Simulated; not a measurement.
Records of electronic-structure calculations.

**ScS (Fm-3m): from the cell to its phonons**

It takes space group Fm-3m (No. 225, cubic). The conventional cell has a = 5.147 Å, b = 5.147 Å, c = 5.147 Å, α = 90.00°, β = 90.00°, γ = 90.00°. Sc has 6 S at 2.57 Å nearest. Nearest to S lie 6 Sc at 2.57 Å. Farther neighbours and most contacts between anions are not listed.

| Quantity | Value |
| --- | --- |
| method | DFT PBEsol, scalar-relativistic, plane waves, PAW; PAW set soft_1 |
| program | unnamed code |
| settings of one run | cutoff 420 eV, 16×16×16 k-mesh, 4×4×4 q-mesh, Methfessel-Paxton occupations, smearing width 0.2 eV, PAW set soft 1 |
| cost | 4 runs, 6.8 min in all on 4 threads of Intel Xeon Platinum 8259CL at 2.50GHz (Skylake/Cascade Lake), shared host (the runs of this entry) |
| notes | The database entry behind the starting cell differs from later determinations by our own check (about 0.5 % short, Sc-poor sample). With no gap, or one that is small against the smearing, the frequencies hang on the k mesh and the smearing, most of all near Kohn anomalies. The phonon runs are without spin polarisation, although the cell has an odd electron count. The PAW files were made for PBE and serve the other functionals too. These are harmonic frequencies at zero temperature: anharmonic shifts, linewidths and thermal expansion are left out. |
| space group after relaxation (within 0.01 Å) | Fm-3m |
| volume per atom | 17.0 Å³ |
| electronic character | no gap on this mesh |
| highest optical mode at the zone centre (no LO-TO term) | 326 cm⁻¹ |
| lowest optical zone-centre mode | 326 cm⁻¹ |
| lowest mode on the q mesh (acoustic modes at Γ apart) | 87.2 cm⁻¹ |
| highest frequency on the path or at a solved wavevector | 338 cm⁻¹ |
| zero-point energy per atom | 42.3 meV |
| heat capacity at 300 K | 22.3 J/(mol atoms K) |
| vibrational entropy at 300 K | 26.4 J/(mol atoms K) |
| Debye temperature (second moment) | 455 K |
| imaginary modes on the 4×4×4 q mesh | none |

The structure is a minimum as far as tested: no mode is imaginary at the 8 irreducible wavevectors of the 4×4×4 mesh, and the softest away from the acoustic zeros lies at 87 cm⁻¹. The optical modes at Γ form one degenerate level at 326 cm⁻¹.

[Hosts, paths, dates, database ids (printed as entryN), source tags and the programs' standing remarks are cut or masked in the printed files.]
